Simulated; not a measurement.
# FeS2 (Marcasite): optical spectrum from first principles

Aim: the dielectric function of FeS2 (Marcasite), and the optical constants that follow from it. The cell comes from an older database entry, whose edges can differ from later determinations, mostly by under a per cent.

Main program and level: unnamed code; DFT, PBE, plane-wave PAW, default files, scalar-relativistic, independent-particle optical response without local fields.

The database entry behind the starting cell differs from later determinations by our own check (an axis about 0.6 % short against later determinations), so it need not match the best structure at ambient conditions.

### Step 1. The starting structure

The structure is orthorhombic, space group Pnnm (No. 58). Conventional cell: a = 4.440 Å, b = 5.390 Å, c = 3.370 Å, α = 90.00°, β = 90.00°, γ = 90.00°. Nearest to Fe lie 6 S at 2.21 to 2.24 Å. Nearest to S lie 3 Fe at 2.21 to 2.24 Å and 1 S at 2.25 Å. Farther neighbours and most contacts between anions are not listed.

### Step 2. Ground state and bands

The self-consistent density comes first; it also tells whether there is a gap, which decides the occupations and the need for a Drude term.

This step: DFT, PBE, plane-wave PAW, default files, scalar-relativistic, ground state.

Contents of input.yaml:

```yaml
crystal:
  lattice:
    - [4.44, 0.0, 0.0]
    - [0.0, 5.39, 0.0]
    - [0.0, 0.0, 3.37]
  atoms:
    - { symbol: Fe, position: [0.5, 0.5, 0.5] }
    - { symbol: Fe, position: [0.0, 0.0, 0.0] }
    - { symbol: S, position: [0.703, 0.125, 0.5] }
    - { symbol: S, position: [0.797, 0.625, 0.0] }
    - { symbol: S, position: [0.297, 0.875, 0.5] }
    - { symbol: S, position: [0.203, 0.375, 0.0] }
kpoints:
  mp_grid: { grid: [6, 5, 7] }
  band_path:
    path:
      - [[0.0, 0.0, 0.0], [0.0, 0.0, 0.5], [0.5, 0.0, 0.5], [0.5, 0.0, 0.0], [0.0, 0.0, 0.0], [0.0, 0.5, 0.0], [0.0, 0.5, 0.5], [0.5, 0.5, 0.5], [0.5, 0.5, 0.0], [0.0, 0.5, 0.0]]
      - [[0.5, 0.0, 0.0], [0.5, 0.5, 0.0]]
      - [[0.0, 0.5, 0.5], [0.0, 0.0, 0.5]]
      - [[0.5, 0.0, 0.5], [0.5, 0.5, 0.5]]
    npoints: 4
scf:
  occupations: { method: fermi_dirac, width: 0.05 }
  n_extra_bands: 10
hamiltonian:
  xc: pbe
  pseudopotentials: { kind: paw }
output:
  forces: true
  stress: true
  populations: true
  write_bands: true
```

Command:

```console
dft run input.yaml --threads 4 --pin off --max-ram 8192MiB --backend cpu --events-out ev --progress --plain --runs-dir out
```

Numbers of over 12 decimals in the logs are rounded to 6 here.

The log of the run:

```text
scf.n_extra_bands = 10 over 28 filled bands (N_el = 56.0): the run solves 38 bands
Engine: dft, x86_64-unknown-linux-gnu
Pseudopotentials: kind: paw
Pseudopotential: Fe, paw, valence charge 16, recommended cutoff 420 eV (normal), Fe.paw
Pseudopotential: S, paw, valence charge 6, recommended cutoff 420 eV (normal), S.paw
Functional definition: PBE
  parameter kappa = 0.804
  parameter beta = 0.066725
  exchange = pbe_x(kappa = kappa, mu = beta*pi^2/3)
  correlation = pbe_c(beta = beta)
Crystal: 6 atoms, lattice volume = 80.649 Å³
Basis set: ecut = 420 eV, 1587 PW (Γ), exchange–correlation on 60×80×48 points (8 copies of the dense FFT grid, shifted against one another)
Bands: 38, of which v1, the nominal top of the filled ones, is band 28 counted from 1 (27 counted from 0)
Symmetry: 8 space group operations
Space group: Pnnm (ITA 58), of the structure as read, at distance tolerance 4.3e-5 Å
k-points: 48 of 210
Non-local potential: Fe, projectors of the file, l = 0: 3, l = 1: 2, l = 2: 3, l = 3: 1
Non-local potential: S, projectors of the file, l = 0: 2, l = 1: 2, l = 2: 2
PAW form: soft (Blöchl's): semilocal exchange-correlation on the pseudo side does not see the compensation charge
PAW one-centre angular grid: Fe, 590 points (default); XC on 64 Gauss nodes
PAW one-centre angular grid: S, 110 points (default); XC on 64 Gauss nodes
Initial density: superposition of atomic densities (neutral atoms: chi_scale 0, normalization atom), corrected by the library's trained network
Initial wavefunctions: pseudopotential atomic-orbital guess
Functional: x = pbe(κ = 0.804, μ = 0.219515), c = pbe(β = 0.066725)
SCF iter   1: F=—  HF=-12572.408819 eV  |F-HF|=—  |Δ(HF+E_count)|=         —  Δρ=6.44e-3  dr2=1.07e-2  ethr=1.77e-3  ⟨swp⟩=6.5  Hψ=7835  notcnv=0  defer=19
preconditioner: auto → Resta (q_TF=auto, 2.567 Å⁻¹)  ε∞=8.6  [insulator: Δε(μ)=0.954 eV  Ē_g=9.485 eV  σ=0.050 eV  W_gap=1.00  n_scr=20 (ndim 8)  ℏωp=26.2 eV  f_vac=0.000  D(μ)=0.00/eV (n_scr^D=0)  ε∞_Penn≈8.6]
SCF iter   2: F=—  HF=-12572.405320 eV  |F-HF|=—  |Δ(HF+E_count)|=   3.50e-3  Δρ=3.12e-3  dr2=2.55e-3  ethr=1.91e-5  ⟨swp⟩=2.2  Hψ=3003  notcnv=0  defer=27
SCF iter   3: F=—  HF=-12572.405326 eV  |F-HF|=—  |Δ(HF+E_count)|=   6.66e-6  Δρ=6.47e-4  dr2=2.40e-4  ethr=4.56e-6  ⟨swp⟩=2.0  Hψ=2637  notcnv=0  defer=27
SCF iter   4: F=—  HF=-12572.405321 eV  |F-HF|=—  |Δ(HF+E_count)|=   5.52e-6  Δρ=1.42e-4  dr2=1.34e-5  ethr=4.28e-7  ⟨swp⟩=1.9  Hψ=1937  notcnv=0  defer=27
SCF iter   5: F=—  HF=-12572.405683 eV  |F-HF|=—  |Δ(HF+E_count)|=   3.62e-4  Δρ=4.88e-5  dr2=1.63e-6  ethr=2.39e-8  ⟨swp⟩=2.6  Hψ=2671  notcnv=0  defer=27
SCF iter   6: F=-12572.405683 eV  HF=-12572.405683 eV  |F-HF|=9.08e-10  |Δ(HF+E_count)|=   3.49e-7  Δρ=9.40e-6  dr2=5.10e-8  ethr=1.79e-10  ⟨swp⟩=7.3  Hψ=8735  notcnv=0
SCF 1 converged in 6 iterations: F = -12572.405683 eV  dr2 = 5.10e-8
  greatest PAW one-centre occupation: 1.000 electrons in one spin orbital (limit 2), on the Fe atom at site 1 (counted from 0), in its partial waves of l = 0
NSCF: frozen V_eff on 52 k-points
SCF converged after 6 iterations
Free energy (F): -12572.405683 eV
Harris-Foulkes:  -12572.405683 eV  (|F-HF|=9.08e-10)
Internal energy: -12572.405669 eV  (E = F + TS)
E sigma→0 (E₀):  -12572.405676 eV
Entropy (-TS):   -0.000015 eV (-0.002 meV/atom)
Fermi energy:    13.173354 eV
--- Per-component energies (eV) ---
  E_band       = -481.979710
  E_kinetic    = 1147.280024
  E_local      = -6145.422742  (includes V_loc(G=0)·N_el)
  E_nonlocal   = 540.293406
  E_hartree    = 2623.716806
  E_xc         = -630.501075
  E_vxc        = -662.430731  (∫ρ·V_xc dr)
  E_paw        = -5128.630833  (= ΣΔE_a)
  E_vpaw       = -609.148570  (= ΣTr[D̂ρ^β])
  E_aug_tail   = 0.001657  (compensation charges beyond the density's cutoff)
  E_ewald      = -4979.142911
  E_smearing   = -0.000015  (= −TS)
  E_closure    = 0.000000  (closes the sum)
  Σ components = -12572.405683   (vs F -12572.405683, Δ=0.00e0)
--- Forces (eV/Å), atoms counted from 1 ---
  atom   1  Fe    -0.00000000    -0.00000000     0.00000000
  atom   2  Fe    -0.00000000     0.00000000     0.00000000
  atom   3  S      0.17951497    -0.05219594     0.00000000
  atom   4  S     -0.17951497    -0.05219594    -0.00000000
  atom   5  S     -0.17951497     0.05219594    -0.00000000
  atom   6  S      0.17951497     0.05219594     0.00000000
  max |Σ_I F_I| component: 5.55e-17 eV/Å
--- Stress (GPa, compression-positive) ---
        0.605306      -0.000000      -0.000000
       -0.000000       1.919182       0.000000
       -0.000000       0.000000       1.345789
  P = ⅓ Tr σ = 1.2901 GPa (12.901 kbar)
--- Band table (eV; the first three rows and the last of 48) ---
  k-point 0: bands = [... 24 lower, 11.7069, 11.8909, 11.9298, 12.1986, 13.8621, 14.1345, 15.3848, 15.7991, ... 6 higher]
  k-point 1: bands = [... 24 lower, 11.7460, 11.8063, 12.3910, 12.4246, 14.1130, 14.2031, 15.0882, 15.5319, ... 6 higher]
  k-point 2: bands = [... 24 lower, 11.6531, 11.7633, 12.5145, 12.6452, 14.1872, 14.3194, 14.3612, 15.0772, ... 6 higher]
  k-point 47: bands = [... 24 lower, 12.0043, 12.0043, 12.3225, 12.3225, 14.3425, 14.3425, 14.6111, 14.6111, ... 6 higher]
--- Löwdin populations: 6 sites ---
  site symbol       q [e]
     0     Fe     15.7181
     1     Fe     15.7181
     2      S      5.9745
     3      S      5.9745
     4      S      5.9745
     5      S      5.9745
  spilling = 0.011891 (of n_electrons = 56.000000)
```

Elapsed: 11 s, on 4 threads of AMD EPYC (Zen 3), shared host; peak memory 0.48 GiB; 27 s of CPU time.

This run has no spin polarisation, although Fe can carry a moment.

Read-outs, printed or worked out from the files:

```
free energy                  : -12572.4057 eV
Fermi energy                 : 13.17 eV
gap by band count            : 0.9440 eV
electrons                    : 56
symmetry operations          : 8
pressure                     : 1.290 GPa
volume                       : 80.65 Å³
gap on the path              : 0.8435 eV
least direct gap on the path : 1.195 eV
```

There is a gap, 0.84 eV on the path, so no carriers' term is needed. The cell is left with a pressure of 1.3 GPa and forces up to 0.19 eV/Å, as it stands unrelaxed at this level.

The electronic bands at the labelled points (eV, zero at the Fermi level; v1 is the highest filled band, c1 the lowest empty one):

```csv
point,v4,v3,v2,v1,c1,c2,c3,c4
Γ,-1.47,-1.28,-1.24,-0.97,0.69,0.96,2.21,2.63
halfway,-1.49,-1.44,-0.65,-0.53,1.12,1.14,1.19,2.02
X,-1.40,-1.40,-0.88,-0.88,1.03,1.03,1.23,1.23
halfway,-1.33,-1.33,-0.84,-0.84,0.87,0.87,1.31,1.31
S,-1.27,-1.27,-0.82,-0.82,1.05,1.05,1.41,1.41
halfway,-1.38,-1.38,-0.72,-0.72,0.61,0.61,1.72,1.72
Y,-1.18,-1.18,-0.57,-0.57,1.34,1.34,1.38,1.38
halfway,-1.33,-1.24,-1.22,-0.80,1.14,1.23,1.54,1.79
Γ,-1.47,-1.28,-1.24,-0.97,0.69,0.96,2.21,2.63
halfway,-1.46,-1.21,-1.08,-0.98,0.61,0.80,2.17,2.34
Z,-1.34,-1.34,-0.80,-0.80,0.66,0.66,1.98,1.98
halfway,-1.44,-1.44,-0.51,-0.51,0.90,0.90,1.49,1.49
U,-1.95,-1.95,-0.85,-0.85,0.40,0.40,1.77,1.77
halfway,-1.59,-1.59,-0.84,-0.84,0.76,0.76,1.81,1.81
R,-1.11,-1.11,-0.83,-0.83,1.11,1.11,1.64,1.64
halfway,-1.11,-1.11,-1.03,-1.03,1.19,1.19,1.38,1.38
T,-1.64,-1.64,-1.40,-1.40,0.92,0.92,1.52,1.52
halfway,-1.34,-1.34,-0.95,-0.95,0.99,0.99,1.94,1.94
Z,-1.34,-1.34,-0.80,-0.80,0.66,0.66,1.98,1.98
jump to Y,-1.18,-1.18,-0.57,-0.57,1.34,1.34,1.38,1.38
halfway,-1.31,-1.31,-0.92,-0.92,1.28,1.28,1.44,1.44
T,-1.64,-1.64,-1.40,-1.40,0.92,0.92,1.52,1.52
jump to U,-1.95,-1.95,-0.85,-0.85,0.40,0.40,1.77,1.77
halfway,-1.49,-1.49,-0.86,-0.86,0.65,0.65,1.61,1.61
X,-1.40,-1.40,-0.88,-0.88,1.03,1.03,1.23,1.23
jump to S,-1.27,-1.27,-0.82,-0.82,1.05,1.05,1.41,1.41
```

### Step 3. Spectrum

With the density converged, the vertical transitions are summed over the zone.

This step: DFT, PBE, plane-wave PAW, default files, scalar-relativistic, independent-particle optical response without local fields.

input.yaml, the sections that differ from step 2:

```yaml
kpoints:
  mp_grid: { grid: [6, 5, 7] }
scf:
  occupations: { method: fixed }
output:
  optics:
    e_range: [0, 14]
    de: 0.05
    sigma: 0.1
    nscf_kmesh: { grid: [8, 6, 10] }
    bands: { spectra_wanted_up_to: 14 }
# crystal, hamiltonian: as in step 2
```

The log of the run:

```text
[...]
Crystal: 6 atoms, lattice volume = 80.649 Å³
Basis set: ecut = 420 eV, 1587 PW (Γ)
Bands: 34, of which v1, the nominal top of the filled ones, is band 28 counted from 1 (27 counted from 0)
Symmetry: 8 space group operations
[...]
k-points: 48 of 210
[...]
SCF iter   1: F=—  HF=-12572.409421 eV  |F-HF|=—  |Δ(HF+E_count)|=         —  Δρ=6.44e-3  dr2=1.01e-2  ethr=1.77e-3  ⟨swp⟩=4.9  Hψ=5767  notcnv=0  defer=167
[...]
SCF iter  12: F=-12572.405755 eV  HF=-12572.405755 eV  |F-HF|=0.00e0  |Δ(HF+E_count)|=  1.82e-12  Δρ=7.86e-8  dr2=4.65e-12  ethr=1.00e-12  ⟨swp⟩=7.8  Hψ=5315  notcnv=0
SCF 1 converged in 12 iterations: F = -12572.405755 eV  dr2 = 4.65e-12
[...]
NSCF: frozen V_eff on 120 k-points
output.optics: what the bands over the 60 summed would add to eps1, eps2 and the energy-loss function is held between a lower and an upper bound (8 Lanczos steps). eps1, eps2 and their loss function (loss_summed_bands) are given on every row as the summed bands alone make them. Along an axis, on a row where the two bounds hold the loss function to about 1 % of the greater of itself and 0.5 % of |1/eps|, its cell (loss_completed) is given, with the completed eps1 and eps2 that it is formed of (a cell that is left empty reads nan in the table and null in the record). The two bounds hold it so along every axis on all 281 rows up to 14.000 eV. [rest of the remark cut]
SCF converged after 12 iterations
Free energy (F): -12572.405755 eV
[...]
Internal energy: -12572.405755 eV  (E = F + TS)
E sigma→0 (E₀):  -12572.405755 eV
Fermi energy:    12.674831 eV
[...]
--- Band table (eV; the first three rows and the last of 48) ---
  k-point 0: bands = [... 24 lower, 11.7068, 11.8908, 11.9298, 12.1985, 13.8620, 14.1344, 15.3848, 15.7990, ... 2 higher]
  k-point 1: bands = [... 24 lower, 11.7460, 11.8063, 12.3910, 12.4245, 14.1130, 14.2030, 15.0881, 15.5318, ... 2 higher]
  k-point 2: bands = [... 24 lower, 11.6530, 11.7632, 12.5145, 12.6452, 14.1871, 14.3193, 14.3612, 15.0771, ... 2 higher]
  k-point 47: bands = [... 24 lower, 12.0042, 12.0042, 12.3225, 12.3225, 14.3424, 14.3424, 14.6110, 14.6110, ... 2 higher]
```

Run time: 2.7 min. Hardware: 4 threads; peak memory 2.5 GiB.

Read-outs, printed or worked out from the files:

| Item | Value |
| --- | --- |
| electronic dielectric constant ε∞, mean over x, y and z (by symmetry where fewer were run) | 20.56 |
| absorption onset, first axis (α over 10⁴ cm⁻¹, or the direct gap if that lies higher) | 1.173 eV |
| main peak of Im epsilon, first axis | 2.671 eV |
| photocurrent from vertical transitions in a film 500 nm thick on a perfect mirror (two passes), AM1.5G, no front reflection, all carriers collected | 41.33 mA/cm² |
| least direct gap on the mesh | 1.173 eV |
| bands summed | 60 |
| spectra valid up to | 19.55 eV |
| program's estimate of the k-sum error in Im epsilon | 0.1 % |
| electrons in the f-sum | 30.85 |

The Im ε has structure finer than the step of the table below, so its rows give means over 0.5 eV, whole bins alone (the curve runs from 0 to 14 eV). Peaks (eV: height): E ∥ x 1.35: 17.0, 2.65: 29.1; E ∥ y 2.65: 34.6, 9.25: 8.44; E ∥ z 2.35: 25.1, 3.05: 21.4, 4.00: 19.3, 9.75: 7.87.

Table of Im ε by photon energy; means over each step:

```csv
photon energy (eV),E ∥ x,E ∥ y,E ∥ z
0.5,0,0,0
1.0,3.51,1.14,1.84
1.5,14.0,7.02,9.24
2.0,17.2,19.4,16.4
2.5,26.8,31.6,21.7
3.0,24.5,25.9,20.0
3.5,16.9,16.4,15.6
4.0,15.7,14.5,17.4
4.5,12.1,11.6,9.09
5.0,10.9,11.1,7.11
5.5,11.3,9.41,7.29
6.0,8.78,7.43,6.53
6.5,8.43,6.10,5.52
7.0,6.81,4.85,4.60
7.5,5.83,4.49,5.44
8.0,5.81,4.30,5.24
8.5,6.08,4.53,4.12
9.0,5.52,7.04,3.94
9.5,5.83,7.27,5.95
10.0,5.21,7.34,7.72
10.5,4.65,6.86,6.79
11.0,4.63,5.16,5.55
11.5,4.10,3.82,4.68
12.0,3.15,2.84,4.84
12.5,2.62,2.64,4.20
13.0,2.46,2.80,3.69
13.5,2.25,2.45,3.46
```

The Re ε by photon energy:

```csv
photon energy (eV),E ∥ x,E ∥ y,E ∥ z
0.0,22.3,20.7,18.7
0.5,23.4,21.5,19.5
1.0,30.6,25.4,24.1
1.5,21.5,27.1,21.1
2.0,22.0,34.2,27.1
2.5,17.7,19.6,9.47
3.0,4.74,0.0278,7.76
3.5,1.93,0.236,1.20
4.0,-1.64,-1.36,0.653
4.5,-0.0553,-0.295,-4.03
5.0,2.15,-0.258,0.290
5.5,-2.12,-2.01,0.718
6.0,-1.46,-1.97,-0.209
6.5,-1.30,-1.68,0.0219
7.0,-2.13,-1.22,0.631
7.5,-1.14,0.127,2.02
8.0,-0.758,0.848,0.0787
8.5,-1.05,1.69,0.464
9.0,-1.11,2.85,2.26
9.5,-0.946,-0.709,3.56
10.0,-1.82,-0.0255,0.902
10.5,-1.73,-2.96,-0.854
11.0,-1.81,-3.42,-1.57
11.5,-2.86,-3.27,-1.28
12.0,-2.57,-2.56,-1.44
12.5,-2.25,-1.78,-2.04
13.0,-1.86,-1.85,-1.86
13.5,-2.03,-1.94,-2.01
14.0,-1.85,-1.82,-2.32
```

Table of refractive index n and extinction k by photon energy:

```csv
photon energy (eV),"n, E ∥ x","k, E ∥ x","n, E ∥ y","k, E ∥ y"
0.0,4.72,0,4.55,0
0.5,4.84,0,4.64,0
1.0,5.53,0.0315,5.04,0.00697
1.5,4.85,1.43,5.24,0.583
2.0,4.97,1.65,6.04,1.51
2.5,5.00,2.70,5.35,3.00
3.0,3.91,3.25,3.52,3.52
3.5,3.06,2.73,2.84,2.80
4.0,2.65,2.94,2.53,2.79
4.5,2.49,2.50,2.31,2.38
5.0,2.54,2.07,2.30,2.36
5.5,2.18,2.62,1.94,2.40
6.0,1.94,2.28,1.70,2.21
6.5,1.92,2.23,1.56,2.02
7.0,1.56,2.13,1.36,1.75
7.5,1.54,1.88,1.58,1.54
8.0,1.63,1.85,1.65,1.37
8.5,1.61,1.91,1.79,1.23
9.0,1.49,1.83,2.30,1.57
9.5,1.61,1.88,1.80,1.99
10.0,1.36,1.91,1.93,1.94
10.5,1.27,1.83,1.50,2.28
11.0,1.25,1.84,1.19,2.20
11.5,1.03,1.98,0.944,2.04
12.0,0.866,1.82,0.791,1.78
12.5,0.772,1.69,0.823,1.57
13.0,0.794,1.58,0.876,1.62
13.5,0.713,1.59,0.763,1.59
14.0,0.621,1.49,0.727,1.53
```

[end of part 1 of 2]

[Logs are printed without paths, hosts, clocks, repeated set-up lines and the standing remarks that a program may print on its own settings, such as how far it seeks lower states.]

[Hosts, paths, dates, database ids (printed as entryN), source tags and the programs' standing remarks are cut or masked in the printed files.]
